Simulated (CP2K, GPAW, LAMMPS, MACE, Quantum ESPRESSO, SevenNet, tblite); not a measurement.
# A vacancy of O in glassy 67P2O5-33MgO (mol %) (80 atoms): do the methods agree on the site?

Aim: compare the energies of a vacancy of O at unlike sites of glassy 67P2O5-33MgO (mol %) (80 atoms), with plane waves as the reference.

Results are calculated, not measured.

## 1. The structure

The cell holds 80 atoms (20 P, 5 Mg and 55 O), with edges of 10.34, 10.34 and 10.34 Å. Recipe: 80 atoms (20 P, 5 Mg, 55 O) placed at random at 2.44 g/cm³, melted at 4000 K for 10 ps at fixed volume with the Morse and Coulomb pair potential with partial charges (Pedone, Malavasi, Menziani, Cormack and Segre, J. Phys. Chem. B 110, 11780 (2006)). Quenched from 4000 K to 300 K at 25 K/ps and fixed volume, held 5 ps. Then the atoms were relaxed with SevenNet 0 in the fixed cell.

## 2. The reference input

Quantum ESPRESSO 7.5: Kohn-Sham DFT, PBE, SSSP efficiency 1.3.0 pseudopotentials, plane waves. Its input, pw.in, for the unchanged cell:

```
&control
  calculation = 'scf'
  pseudo_dir = './pseudo'
  outdir = './tmp'
  disk_io = 'none'
  tprnfor = .true.
  tstress = .true.
/
&system
  ibrav = 0
  nat = 80
  ntyp = 3
  ecutwfc = 60
  ecutrho = 480
  nosym = .true.
  occupations = 'smearing'
  smearing = 'fd'
  degauss = 0.003675
/
&electrons
  conv_thr = 4.0e-07
  electron_maxstep = 100
  mixing_beta = 0.4
  mixing_mode = 'plain'
  diagonalization = 'david'
/
ATOMIC_SPECIES
P 30.974 P.upf
Mg 24.305 Mg.upf
O 15.999 O.upf
CELL_PARAMETERS angstrom
10.33540 0.00000 0.00000
0.00000 10.33540 0.00000
0.00000 0.00000 10.33540
ATOMIC_POSITIONS crystal
P 0.38465 0.90925 0.34176
P 0.18902 0.90754 0.93592
P 0.73050 0.20941 0.21251
P 0.08209 0.54136 0.99544
[... 74 atom lines left out ...]
O 0.98885 0.31403 0.43534
O 0.25333 0.91676 0.64548
K_POINTS gamma
```

```console
$ OMP_NUM_THREADS=1 mpirun -np 2 pw.x -in pw.in > output.txt
```

It took 3.8 min on 2 MPI ranks of Arm Neoverse V2, shared host; peak memory 3.2 GiB.

It converged with an r.m.s. force component of 0.15 eV/Å and a pressure of 0.71 GPa.

## 3. Levels of theory

The levels share the cells and solve them as single points, though not every level runs every cell. CPU time is summed over a level's finished runs, on a host shared with the other runs, so it is rough; the force column is the median over cells of the r.m.s. difference of force components from the reference.

| level | basis or training data | k-points | runs finished | CPU time | peak memory (GiB) | force difference (meV/Å) |
| --- | --- | --- | --- | --- | --- | --- |
| QE, PBE | plane waves, SSSP efficiency, 60/480 Ry | Γ | 3 of 3 | 23 min | 3.3 | reference |
| GPAW dzp, PBE | dzp orbitals, PAW, h 0.18 Å | Γ | 2 of 2 | - | - | 563 |
| CP2K double zeta, LDA | DZVP-MOLOPT-SR, GTH-PADE potentials, 1200 Ry | Γ | 2 of 2 | - | - | 386 |
| tblite GFN1-xTB | tight binding with its own dispersion term | Γ | 2 of 2 | - | - | 570 |
| MACE MP-0b3 medium | trained on PBE(+U) plane-wave data | - | 3 of 3 | - | - | 167 |
| SevenNet 0 | trained on PBE(+U) plane-wave data | - | 3 of 3 | - | - | 174 |

The reference's own r.m.s. force component runs from 152 to 177 meV/Å over these cells. SevenNet 0 relaxed the atoms, so in the cells that it relaxed its own forces are small, and its entry isn't an independent test there.

## 4. The sites

Each changed cell was relaxed with SevenNet 0 before the single points. Neighbours are the site's nearest atoms before the change.

```tsv
site	nearest atoms	their mean distance (Å)	atoms within 6 Å	largest move on relaxing (Å)	longest force left in the reference (eV/Å)
O44	P	1.46	62	0.30	0.80
O28	P2	1.64	66	0.62	0.92
```

## 5. Site energies

All changed cells hold the same atoms, so within one level their energies compare with no chemical potential. Energies in eV, less that of O44, the reference's cheapest site; the last column is the largest deviation from the reference once each row's mean is taken off.

```tsv
level	O44	O28	cheapest	largest deviation
QE, PBE	0.00	0.87	O44	-
GPAW dzp, PBE	0.00	0.88	O44	0.00
CP2K double zeta, LDA	0.00	1.01	O44	0.07
tblite GFN1-xTB	0.00	1.15	O44	0.14
MACE MP-0b3 medium	0.00	1.27	O44	0.20
SevenNet 0	0.00	1.06	O44	0.10
```

## 6. Findings

In the reference the cheapest site is O44 (P) and the dearest O28 (P2), 0.87 eV higher. All 5 other levels pick the same cheapest site. GPAW dzp, PBE follows the reference most closely (0.00 eV at worst) and MACE MP-0b3 medium least (0.20 eV).

The other programs at PBE deviate by 0.00 eV at most, the learned potentials by 0.10 to 0.20 eV. The reference's gap of 2.82 eV in the unchanged cell becomes 2.75 eV (O44) and 2.88 eV (O28).

**Limits.** The geometries are those of SevenNet 0; forces of up to 0.92 eV/Å remain in the reference, so relaxing in DFT would lower the energies, by amounts that can differ from site to site and can change the order. For SevenNet 0 alone these are relaxed energies. Defects interact with their periodic images. The reference has no spin polarisation, so cut bonds at a vacancy can't carry moments. Only 2 of the 55 O sites are compared. Learned potentials don't solve for electrons, so the charge or spin state of a defect can't be set in them. The quench rate of 25 K/ps is many orders above laboratory rates, so the cell is likely richer in defects and strain than a real sample. The reference samples only Γ, in a cell whose shortest periodic width is 10 Å. The reference isn't exact: its cutoffs and mesh weren't converged further here, and in our tests on small cells the SSSP efficiency potentials stood apart from two norm-conserving sets for C–F bonds most, for P–O and Y–O bonds less. Where levels are smeared, the DFT runs use Fermi–Dirac occupations at 580 K (0.05 eV), and energies are free energies.

[Logs are printed without paths, hosts, clocks, repeated set-up lines and the standing remarks that a program may print on its own settings, such as how far it seeks lower states.]

[Hosts, paths, dates, database ids (printed as entryN), source tags and the programs' standing remarks are cut or masked in the printed files.]
